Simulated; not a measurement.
# Direct or indirect: NaH (Fm-3m)

```cif
data_structure
_symmetry_space_group_name_H-M 'Fm-3m'
_symmetry_Int_Tables_number 225
_cell_length_a 4.8800
_cell_length_b 4.8800
_cell_length_c 4.8800
_cell_angle_alpha 90.000
_cell_angle_beta 90.000
_cell_angle_gamma 90.000
_cell_volume 116.21
loop_
_atom_site_label
_atom_site_type_symbol
_atom_site_symmetry_multiplicity
_atom_site_Wyckoff_symbol
_atom_site_fract_x
_atom_site_fract_y
_atom_site_fract_z
_atom_site_occupancy
Na1 Na 4 a 0.00000 0.00000 0.00000 1
H1 H 4 b 0.50000 0.00000 0.00000 1
```

Method: PBE, independent particles, without spin-orbit coupling, line width 0.1 eV (Gaussian). The band structure gives a fundamental gap of 3.71 eV. The spectrum of vertical transitions near the edge:

```
E (eV)  Im ε, E ∥ xyz
  3.24           0.00
  3.36           0.00
  3.48           0.00
  3.60           0.00
  3.72           0.00
  3.84           0.00
  3.96           0.00
  4.08           0.00
  4.20           0.00
  4.32           0.00
  4.44           0.10
  4.56           1.31
  4.68           3.84
  4.80           6.41
  4.92           8.36
  5.04           9.59
  5.16          10.78
  5.28          12.50
  5.40          12.72
  5.52          10.69
  5.64           8.71
  5.76           6.97
```

Problem. Is the gap direct or indirect, and about where do vertical transitions set in?

Solution. Indirect, by the band path, whose least direct gap is 4.56 eV. The curves fit this: they stay near zero above 3.71 eV and rise only from about 4.6 eV, though a forbidden direct transition would look alike. Lines are broadened by 0.1 eV, which spreads the edge, and phonons, which would give weak absorption from the fundamental gap up, are left out.

Wall times of the underlying runs (PBE, NaH, 2 atoms, k-mesh 8×8×8, cutoff 420 eV), all on 4 threads of Arm Neoverse N1, shared host:

| run | dense mesh | wall time |
| --- | --- | --- |
| SCF and bands | – | 1.2 s |
| SCF and optical response | 10×10×10 | 3.9 s |

[Logs are printed without paths, hosts, clocks, repeated set-up lines and the standing remarks that a program may print on its own settings, such as how far it seeks lower states.]
